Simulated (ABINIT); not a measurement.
# A GW chain in ABINIT: BaO2 (I4/mmm), part 2 of 3

Wanted: ground state, empty states, screening and self-energy for BaO2 (I4/mmm).

ABINIT 10.8.3; LDA and many-body steps on it, plane waves. Known limits of the many-body steps: not at the basis limit; no spin-orbit coupling.

So far. Step 2 (Ground state): The gap is direct, at (0.500, 0.500, 0.500).

## Step 3: Bands along the symmetry lines

Level of this step: DFT, LDA, plane waves, norm-conserving pseudopotentials (ABINIT).

Levels along a band path, at the cheap level, show where the edges lie and whether the meshes to come will hold them.

Contents of run.abi:

```
acell 3*1.0 Angstrom
rprim 
  -1.900800000000 1.900800000000 3.389300000000
  1.900800000000 -1.900800000000 3.389300000000
  1.900800000000 1.900800000000 -3.389300000000
ntypat 2
znucl 56 8
natom 3
typat 1 2 2
xred 
  0.000000000000 0.000000000000 0.000000000000
  0.390700000000 0.390700000000 0.000000000000
  0.609300000000 0.609300000000 0.000000000000
pp_dirpath "pseudos"
pseudos "Ba.upf, O.upf"
ecut 36
iscf -2
irdden 1
kptopt 0
nkpt 76
kpt 
  0.00000000 0.00000000 0.00000000
  0.00000000 0.00000000 0.06250000
  0.00000000 0.00000000 0.12500000
  0.00000000 0.00000000 0.18750000
  0.00000000 0.00000000 0.25000000
  0.00000000 0.00000000 0.31250000
  0.00000000 0.00000000 0.37500000
  0.00000000 0.00000000 0.43750000
  0.00000000 0.00000000 0.50000000
  0.03125000 0.03125000 0.46875000
  0.06250000 0.06250000 0.43750000
  0.09375000 0.09375000 0.40625000
  0.12500000 0.12500000 0.37500000
  0.15625000 0.15625000 0.34375000
  0.18750000 0.18750000 0.31250000
  0.21875000 0.21875000 0.28125000
  0.25000000 0.25000000 0.25000000
  0.21875000 0.28125000 0.21875000
  0.18750000 0.31250000 0.18750000
  0.15625000 0.34375000 0.15625000
  0.12500000 0.37500000 0.12500000
  0.09375000 0.40625000 0.09375000
  0.06250000 0.43750000 0.06250000
  0.03125000 0.46875000 0.03125000
  0.00000000 0.50000000 0.00000000
  0.00000000 0.43750000 0.00000000
  0.00000000 0.37500000 0.00000000
  0.00000000 0.31250000 0.00000000
  0.00000000 0.25000000 0.00000000
  0.00000000 0.18750000 0.00000000
  0.00000000 0.12500000 0.00000000
  0.00000000 0.06250000 0.00000000
  0.00000000 0.00000000 0.00000000
  0.06250000 0.06250000 -0.06250000
  0.12500000 0.12500000 -0.12500000
  0.18750000 0.18750000 -0.18750000
  0.25000000 0.25000000 -0.25000000
  0.31250000 0.31250000 -0.31250000
  0.37500000 0.37500000 -0.37500000
  0.43750000 0.43750000 -0.43750000
  0.50000000 0.50000000 -0.50000000
  0.47857885 0.52142115 -0.47857885
  0.45715770 0.54284230 -0.45715770
  0.43573656 0.56426344 -0.43573656
  0.41431541 0.58568459 -0.41431541
  0.39289426 0.60710574 -0.39289426
  0.37147312 0.62852688 -0.37147312
  0.35005197 0.64994803 -0.35005197
  0.32863082 0.67136918 -0.32863082
  -0.32863082 0.32863082 0.32863082
  -0.28755197 0.28755197 0.28755197
  -0.24647311 0.24647311 0.24647311
  -0.20539426 0.20539426 0.20539426
  -0.16431541 0.16431541 0.16431541
  -0.12323656 0.12323656 0.12323656
  -0.08215770 0.08215770 0.08215770
  -0.04107885 0.04107885 0.04107885
  0.00000000 0.00000000 0.00000000
  0.00000000 0.00000000 0.50000000
  -0.01965771 0.01965771 0.50000000
  -0.03931541 0.03931541 0.50000000
  -0.05897312 0.05897312 0.50000000
  -0.07863083 0.07863083 0.50000000
  -0.09828853 0.09828853 0.50000000
  -0.11794624 0.11794624 0.50000000
  -0.13760394 0.13760394 0.50000000
  -0.15726165 0.15726165 0.50000000
  0.50000000 0.50000000 -0.15726165
  0.50000000 0.50000000 -0.20010394
  0.50000000 0.50000000 -0.24294624
  0.50000000 0.50000000 -0.28578853
  0.50000000 0.50000000 -0.32863082
  0.50000000 0.50000000 -0.37147312
  0.50000000 0.50000000 -0.41431541
  0.50000000 0.50000000 -0.45715771
  0.50000000 0.50000000 -0.50000000
istwfk *1
nband 18
nbdbuf 2
tolwfr 1e-08
nstep 40
prtwf 0
prtvol 0
indata_prefix "in"
outdata_prefix "out"
tmpdata_prefix "tmp"
```

On the command line:

```bash
> OMP_NUM_THREADS=1 mpirun -n 4 abinit run.abi > log
```

Numbers of over 12 decimals in the logs are rounded to 6 here.

Output:

```text
.Version 10.8.3 of ABINIT. v10.8.2 released Aug 2026.

 Symmetries : space group I4/m m m (#139); Bravais tI (body-center tetrag.)
[... echo of the input left out ...]
== DATASET  1 ==================================================================
-   mpi_nproc: 4, omp_nthreads: 1 (-1 if OMP is not activated)

--- !DatasetInfo
iteration_state: {dtset: 1, }
dimensions: {natom: 3, nkpt: 76, mband: 18, nsppol: 1, nspinor: 1, nspden: 1, mpw: 3438, }
cutoff_energies: {ecut:  36.0, pawecutdg:  -1.0, }
electrons: {nelect:   2.20000000E+01, charge:   0.00000000E+00, occopt:   1.00000000E+00, tsmear:   1.00000000E-02, }

 Real(R)+Recip(G) space primitive vectors, cartesian coordinates (Bohr,Bohr^-1):
 R(1)= -3.5919914  3.5919914  6.4048488  G(1)=  0.0000000  0.1391986  0.0780659
 R(2)=  3.5919914 -3.5919914  6.4048488  G(2)=  0.1391986  0.0000000  0.0780659
 R(3)=  3.5919914  3.5919914 -6.4048488  G(3)=  0.1391986  0.1391986  0.0000000
 Unit cell volume ucvol=  3.3055174E+02 bohr^3
 Angles (23,13,12)=  1.27868841E+02  1.27868841E+02  7.68375972E+01 degrees

 getcut: wavevector=  0.0000  0.0000  0.0000  ngfft=  48  48  48
         ecut(hartree)=     36.000   => boxcut(ratio)=   2.17452

--- Pseudopotential description ------------------------------------------------
- Ba Generated using ONCVPSP code by D. R. Hamann
- 56.00000  10.00000  180309                  znucl, zion, pspdat
12 -1012 2 -1 1912                            pspcod,pspxc,lmax,lloc,mmax
     nproj     2     2     2
  pspatm : epsatm=   25.95172157
         --- l  ekb(1:nproj) -->
             0    6.668455    0.685657
             1    5.046948    0.410312
             2    2.551809    0.419281
 pspatm: atomic psp has been read  and splines computed

- O Generated using ONCVPSP code by D. R. Hamann
-  8.00000   6.00000  201201                  znucl, zion, pspdat
12 -1012 2 -1 926                             pspcod,pspxc,lmax,lloc,mmax
     nproj     2     2     1
  pspatm : epsatm=    6.27558587
         --- l  ekb(1:nproj) -->
[...]
2   -1.033686
 pspatm: atomic psp has been read  and splines computed

--------------------------------------------------------------------------------

================================================================================
 prteigrs : about to open file out_EIG
 Non-SCF case, kpt    1 (  0.00000  0.00000  0.00000), residuals and eigenvalues=
  3.79E-09  9.71E-09  6.21E-09  6.58E-09  4.52E-09  8.60E-09  8.19E-09  3.46E-09
  6.67E-09  1.88E-09  8.59E-09  6.61E-09  3.68E-09  8.33E-09  6.53E-09  6.02E-09
  6.44E-09  4.99E-09
 -7.6813E-01 -5.5559E-01 -3.1823E-01 -2.0323E-01 -2.0320E-01 -2.0320E-01
 -4.0069E-02  6.6884E-02  6.6884E-02  1.5235E-01  1.5235E-01  3.1376E-01
  3.5976E-01  3.7786E-01  4.6108E-01  4.6375E-01  4.8541E-01  4.8541E-01
 Non-SCF case, kpt    2 (  0.00000  0.00000  0.06250), residuals and eigenvalues=
[...]
6.20E-09  1.52E-08
[...]
Non-SCF case, kpt    3 (  0.00000  0.00000  0.12500), residuals and eigenvalues=
[...]
Non-SCF case, kpt   75 (  0.50000  0.50000 -0.45716), residuals and eigenvalues=
[...]
Non-SCF case, kpt   76 (  0.50000  0.50000 -0.50000), residuals and eigenvalues=
[...]
-3.2094E-03  6.7807E-02  6.7807E-02  1.9656E-01  1.9656E-01  2.6989E-01
  3.4996E-01  4.0973E-01  4.9128E-01  5.1287E-01  5.1695E-01  5.1695E-01

--- !ResultsGS
iteration_state: {dtset: 1, }
comment   : Summary of ground state results
lattice_vectors:
- [ -3.5919914,   3.5919914,   6.4048488, ]
- [  3.5919914,  -3.5919914,   6.4048488, ]
- [  3.5919914,   3.5919914,  -6.4048488, ]
lattice_lengths: [   8.17477,    8.17477,    8.17477, ]
lattice_angles: [127.869, 127.869,  76.838, ] # degrees, (23, 13, 12)
lattice_volume:   3.3055174E+02
convergence: {deltae:  0.000E+00, res2:  0.000E+00, residm:  9.955E-09, diffor:  0.000E+00, }
etotal    :  -6.12372375E+01
entropy   :   0.00000000E+00
fermie    :   1.96558163E-01
cartesian_stress_tensor: null
pressure_GPa: null
xred      :
- [  0.0000E+00,   0.0000E+00,   0.0000E+00, Ba]
- [  3.9070E-01,   3.9070E-01,   1.9288E-18,  O]
- [  6.0930E-01,   6.0930E-01,   3.0080E-18,  O]
cartesian_forces: null
force_length_stats: {min: null, max: null, mean: null, }

 Integrated electronic density in atomic spheres:
 ------------------------------------------------
 Atom  Sphere_radius  Integrated_density
[...]
================================================================================

 ----iterations are completed or convergence reached----

 Mean square residual over all n,k,spin=   46.337E-10; max=  99.552E-10
 reduced coordinates (array xred) for    3 atoms
[...]
0.390700000000      0.390700000000      0.000000000000
       0.609300000000      0.609300000000      0.000000000000

 cartesian coordinates (angstrom) at end:
    1      0.000000     0.000000     0.000000
    2     -0.000000     0.000000     2.648399
    3     -0.000000     0.000000     4.130201
 length scales=  1.889726125908  1.889726125908  1.889726125908 bohr
              =  1.000000000000  1.000000000000  1.000000000000 angstroms
 prteigrs : about to open file out_EIG
 Eigenvalues (hartree) for nkpt=  76  k points:
 kpt#   1, nband= 18, wtk=  1.00000, kpt=  0.0000  0.0000  0.0000 (reduced coord)
[...]
kpt#   2, nband= 18, wtk=  1.00000, kpt=  0.0000  0.0000  0.0625 (reduced coord)
[...]
kpt#   3, nband= 18, wtk=  1.00000, kpt=  0.0000  0.0000  0.1250 (reduced coord)
[...]
kpt#  75, nband= 18, wtk=  1.00000, kpt=  0.5000  0.5000 -0.4572 (reduced coord)
[...]
0.51604    0.54298
 kpt#  76, nband= 18, wtk=  1.00000, kpt=  0.5000  0.5000 -0.5000 (reduced coord)
  -0.76105   -0.56007   -0.36604   -0.21354   -0.21354   -0.17242   -0.00321    0.06781
   0.06781    0.19656    0.19656    0.26989    0.34996    0.40973    0.49128    0.51287
   0.51695    0.51695

== END DATASET(S) ==============================================================
================================================================================

 -outvars: echo values of variables after computation  --------
            nband          18
             nkpt          76
          spgroup         139
 [... the other variables as echoed above ...]

 Calculation completed.
```

Run time: 60 s. Hardware: 4 MPI ranks of Intel Xeon Platinum 8259CL at 2.50GHz (Skylake/Cascade Lake), shared host; peak memory 0.37 GiB.

This step gave:

| Quantity | Value |
| --- | --- |
| gap | 1.995 eV |
| k of the valence top | 0.5, 0.5, -0.5 |
| k of the conduction bottom | 0.5, 0.5, -0.5 |
| least direct gap | 1.995 eV |

The gap is 1.995 eV, as in the run before at this level.

Electronic bands along the path, in eV, zero at the top of the highest filled band:

```
     point  band 8  band 9  band 10  band 11  band 12  band 13  band 14  band 15
         Γ   -3.53   -3.53    -1.20    -1.20     3.19     4.44     4.93     7.20
   halfway   -4.57   -3.38    -1.82    -0.31     4.79     5.81     6.25     6.55
         X   -3.21   -3.14    -2.36    -0.25     4.65     6.30     6.57     7.99
   halfway   -3.23   -3.22    -1.99    -0.53     3.94     6.30     6.58     7.03
         P   -3.26   -3.26    -1.23    -1.23     3.32     6.44     6.44     6.59
   halfway   -3.94   -3.94    -0.88    -0.85     3.18     5.64     6.65     7.21
         N   -4.81   -4.65    -0.48    -0.36     2.97     4.88     5.93     7.19
   halfway   -4.22   -4.12    -0.92    -0.80     3.86     4.23     6.05     6.57
         Γ   -3.53   -3.53    -1.20    -1.20     3.19     4.44     4.93     7.20
   halfway   -3.55   -3.55    -0.54    -0.54     2.50     3.07     5.04     7.61
         M   -3.50   -3.50     0.00     0.00     2.00     4.17     5.80     8.02
   halfway   -3.86   -3.79    -0.07    -0.04     2.70     4.22     6.51     6.72
         S   -4.48   -4.35    -0.30    -0.19     4.33     4.39     5.56     7.64
jump to S0   -4.48   -4.35    -0.30    -0.19     4.33     4.39     5.56     7.64
   halfway   -4.48   -4.36    -1.01    -0.82     4.77     5.07     5.84     6.97
         Γ   -3.53   -3.53    -1.20    -1.20     3.19     4.44     4.93     7.20
 jump to X   -3.21   -3.14    -2.36    -0.25     4.65     6.30     6.57     7.99
   halfway   -3.43   -3.23    -2.15    -0.23     4.62     6.18     6.87     8.01
         R   -4.06   -3.30    -1.61    -0.19     4.53     5.92     6.63     7.40
 jump to G   -4.06   -3.30    -1.61    -0.19     4.53     5.92     6.63     7.40
   halfway   -4.40   -3.47    -0.29    -0.06     3.37     4.27     6.17     6.82
         M   -3.50   -3.50     0.00     0.00     2.00     4.17     5.80     8.02
```

The electronic bands as a text plot (rows in eV, shown from -8.0 to 6.8 only; labels by their first letter):

```
    6.5 |   +++++++++++++++    ++           ++      +   +    ++
    5.9 |   ++         ++  +++++          ++  +  + ++    +++++ ++
    5.3 |  +             ++     ++     +++     +++++ +
    4.7 |++++++++++        ++++  ++++++        ++++++++++++++
    4.0 |  +       +           ++    +    ++++++     +       ++++
    3.4 |++         +++++     +  ++++ + ++    +       ++     +
    2.8 |                +++++       +++     +                +
    2.2 |                              ++++++                  ++
    1.6 |
    1.0 |
    0.3 |
   -0.3 |   ********      *****        ***********      *********
   -0.9 |***        ** ****   *********          *******    *
   -1.5 | ****      ***                                   **
   -2.1 |     ******                                    **
   -2.8 |
   -3.4 |****************         ***********         ***********
   -4.0 | **  **         *     ***          ***     **    *   **
   -4.6 |   **            *****                *****       ***
   -5.2 |           ***********       ********                ***
   -5.8 |     ******           **    *        *****     ******
   -6.5 |*****                   ****              *****
   -7.1 |
   -7.7 |
         Γ        X  P      N      Γ      M   S|S     Γ|XR|G    M
```

## Step 4: Empty states on the mesh, 4×4×4 mesh, 43 bands

The sums over transitions need many empty states on a uniform mesh; this step solves for them.

Contents of run.abi:

```
acell 3*1.0 Angstrom
rprim 
  -1.900800000000 1.900800000000 3.389300000000
  1.900800000000 -1.900800000000 3.389300000000
  1.900800000000 1.900800000000 -3.389300000000
ntypat 2
znucl 56 8
natom 3
typat 1 2 2
xred 
  0.000000000000 0.000000000000 0.000000000000
  0.390700000000 0.390700000000 0.000000000000
  0.609300000000 0.609300000000 0.000000000000
pp_dirpath "pseudos"
pseudos "Ba.upf, O.upf"
ecut 36
ngkpt 4 4 4
nshiftk 1
shiftk 0 0 0
kptopt 1
chksymbreak 0
iscf -2
irdden 1
istwfk *1
nband 43
nbdbuf 4
tolwfr 1e-09
nstep 60
prtvol 0
indata_prefix "in"
outdata_prefix "out"
tmpdata_prefix "tmp"
```

Output:

```text
.Version 10.8.3 of ABINIT. v10.8.2 released Aug 2026.

 Symmetries : space group I4/m m m (#139); Bravais tI (body-center tetrag.)
[... echo of the input left out ...]
== DATASET  1 ==================================================================
-   mpi_nproc: 4, omp_nthreads: 1 (-1 if OMP is not activated)

--- !DatasetInfo
iteration_state: {dtset: 1, }
dimensions: {natom: 3, nkpt: 13, mband: 43, nsppol: 1, nspinor: 1, nspden: 1, mpw: 3438, }
cutoff_energies: {ecut:  36.0, pawecutdg:  -1.0, }
electrons: {nelect:   2.20000000E+01, charge:   0.00000000E+00, occopt:   1.00000000E+00, tsmear:   1.00000000E-02, }

 Real(R)+Recip(G) space primitive vectors, cartesian coordinates (Bohr,Bohr^-1):
 R(1)= -3.5919914  3.5919914  6.4048488  G(1)=  0.0000000  0.1391986  0.0780659
 R(2)=  3.5919914 -3.5919914  6.4048488  G(2)=  0.1391986  0.0000000  0.0780659
 R(3)=  3.5919914  3.5919914 -6.4048488  G(3)=  0.1391986  0.1391986  0.0000000
 Unit cell volume ucvol=  3.3055174E+02 bohr^3
 Angles (23,13,12)=  1.27868841E+02  1.27868841E+02  7.68375972E+01 degrees

 getcut: wavevector=  0.0000  0.0000  0.0000  ngfft=  48  48  48
         ecut(hartree)=     36.000   => boxcut(ratio)=   2.17452

--- Pseudopotential description ------------------------------------------------
- Ba Generated using ONCVPSP code by D. R. Hamann
- 56.00000  10.00000  180309                  znucl, zion, pspdat
12 -1012 2 -1 1912                            pspcod,pspxc,lmax,lloc,mmax
     nproj     2     2     2
  pspatm : epsatm=   25.95172157
         --- l  ekb(1:nproj) -->
             0    6.668455    0.685657
             1    5.046948    0.410312
             2    2.551809    0.419281
 pspatm: atomic psp has been read  and splines computed

- O Generated using ONCVPSP code by D. R. Hamann
-  8.00000   6.00000  201201                  znucl, zion, pspdat
12 -1012 2 -1 926                             pspcod,pspxc,lmax,lloc,mmax
     nproj     2     2     1
  pspatm : epsatm=    6.27558587
         --- l  ekb(1:nproj) -->
[...]
2   -1.033686
 pspatm: atomic psp has been read  and splines computed

--------------------------------------------------------------------------------

================================================================================
 prteigrs : about to open file out_EIG
 Non-SCF case, kpt    1 (  0.00000  0.00000  0.00000), residuals and eigenvalues=
  5.14E-10  6.54E-10  5.86E-10  3.04E-10  7.27E-11  3.75E-10  6.21E-10  1.71E-10
  6.36E-10  1.55E-10  2.83E-10  5.09E-11  1.60E-10  1.67E-10  2.24E-10  1.83E-10
  9.62E-11  4.93E-10  8.79E-11  3.13E-10  2.94E-10  9.59E-10  2.75E-10  6.60E-10
[...]
-7.6813E-01 -5.5559E-01 -3.1823E-01 -2.0323E-01 -2.0320E-01 -2.0320E-01
 -4.0069E-02  6.6884E-02  6.6884E-02  1.5235E-01  1.5235E-01  3.1376E-01
  3.5976E-01  3.7786E-01  4.6108E-01  4.6375E-01  4.8541E-01  4.8541E-01
  5.2357E-01  7.8565E-01  8.9453E-01  8.9453E-01  9.6289E-01  9.6289E-01
  9.6932E-01  1.0258E+00  1.0258E+00  1.0275E+00  1.0498E+00  1.0778E+00
  1.0875E+00  1.1768E+00  1.1768E+00  1.2696E+00  1.2696E+00  1.2794E+00
  1.2969E+00  1.4120E+00  1.4223E+00  1.4496E+00  1.4496E+00  1.4878E+00
  1.5309E+00
 prteigrs : prtvol=0 or 1, do not print more k-points.

--- !ResultsGS
iteration_state: {dtset: 1, }
comment   : Summary of ground state results
lattice_vectors:
- [ -3.5919914,   3.5919914,   6.4048488, ]
- [  3.5919914,  -3.5919914,   6.4048488, ]
- [  3.5919914,   3.5919914,  -6.4048488, ]
lattice_lengths: [   8.17477,    8.17477,    8.17477, ]
lattice_angles: [127.869, 127.869,  76.838, ] # degrees, (23, 13, 12)
lattice_volume:   3.3055174E+02
convergence: {deltae:  0.000E+00, res2:  0.000E+00, residm:  9.996E-10, diffor:  0.000E+00, }
etotal    :  -6.12372375E+01
entropy   :   0.00000000E+00
fermie    :   1.96558163E-01
cartesian_stress_tensor: null
pressure_GPa: null
xred      :
- [  0.0000E+00,   0.0000E+00,   0.0000E+00, Ba]
- [  3.9070E-01,   3.9070E-01,   1.9288E-18,  O]
- [  6.0930E-01,   6.0930E-01,   3.0080E-18,  O]
cartesian_forces: null
force_length_stats: {min: null, max: null, mean: null, }

 Integrated electronic density in atomic spheres:
 ------------------------------------------------
 Atom  Sphere_radius  Integrated_density
[...]
================================================================================

 ----iterations are completed or convergence reached----

 Mean square residual over all n,k,spin=   40.447E-11; max=  99.960E-11
 reduced coordinates (array xred) for    3 atoms
[...]
0.609300000000      0.609300000000      0.000000000000

 cartesian coordinates (angstrom) at end:
    1      0.000000     0.000000     0.000000
    2     -0.000000     0.000000     2.648399
    3     -0.000000     0.000000     4.130201
 length scales=  1.889726125908  1.889726125908  1.889726125908 bohr
              =  1.000000000000  1.000000000000  1.000000000000 angstroms
 prteigrs : about to open file out_EIG
 Eigenvalues (hartree) for nkpt=  13  k points:
 kpt#   1, nband= 43, wtk=  0.01563, kpt=  0.0000  0.0000  0.0000 (reduced coord)
[...]
0.96932    1.02577    1.02577    1.02751    1.04985    1.07782    1.08751    1.17682
   1.17682    1.26958    1.26958    1.27944    1.29692    1.41197    1.42225    1.44959
   1.44959    1.48776    1.53086
 prteigrs : prtvol=0 or 1, do not print more k-points.

== END DATASET(S) ==============================================================
================================================================================

 -outvars: echo values of variables after computation  --------
            nband          43
             nkpt          13
          spgroup         139
 [... the other variables as echoed above ...]

 Calculation completed.
```

It took 34 s on 4 MPI ranks; peak memory 0.33 GiB; 2.3 min of CPU time.

This step gave:

* gap: 1.995 eV
* k of the valence top: 0.5, 0.5, 0.5
* k of the conduction bottom: 0.5, 0.5, 0.5
* least direct gap: 1.995 eV
* k points computed: 13
* lowest point of the top converged band, above the valence top: 31.46 eV

On this mesh the gap is 1.995 eV.

(Part 2 of 3 ends here.)

[Paths, hosts, dates, memory and timing lines, banners, echoed tables and standing remarks are left out of the program output.]

[Logs are printed without paths, hosts, clocks, repeated set-up lines and the standing remarks that a program may print on its own settings, such as how far it seeks lower states.]

[Runs of the session that timed out or met a known fault of the program may be left out.]

[Hosts, paths, dates, database ids (printed as entryN), source tags and the programs' standing remarks are cut or masked in the printed files.]

[G0W0 gaps are taken among the corrected bands and points alone; a level outside them can change the order at an edge.]

[Where the unnamed code stands beside ABINIT at settings called matched, ABINIT's density can come from a denser mesh and the files from another edition; pairs whose starting gaps differed by over 0.03 eV were left out, so agreement reads better than it is.]
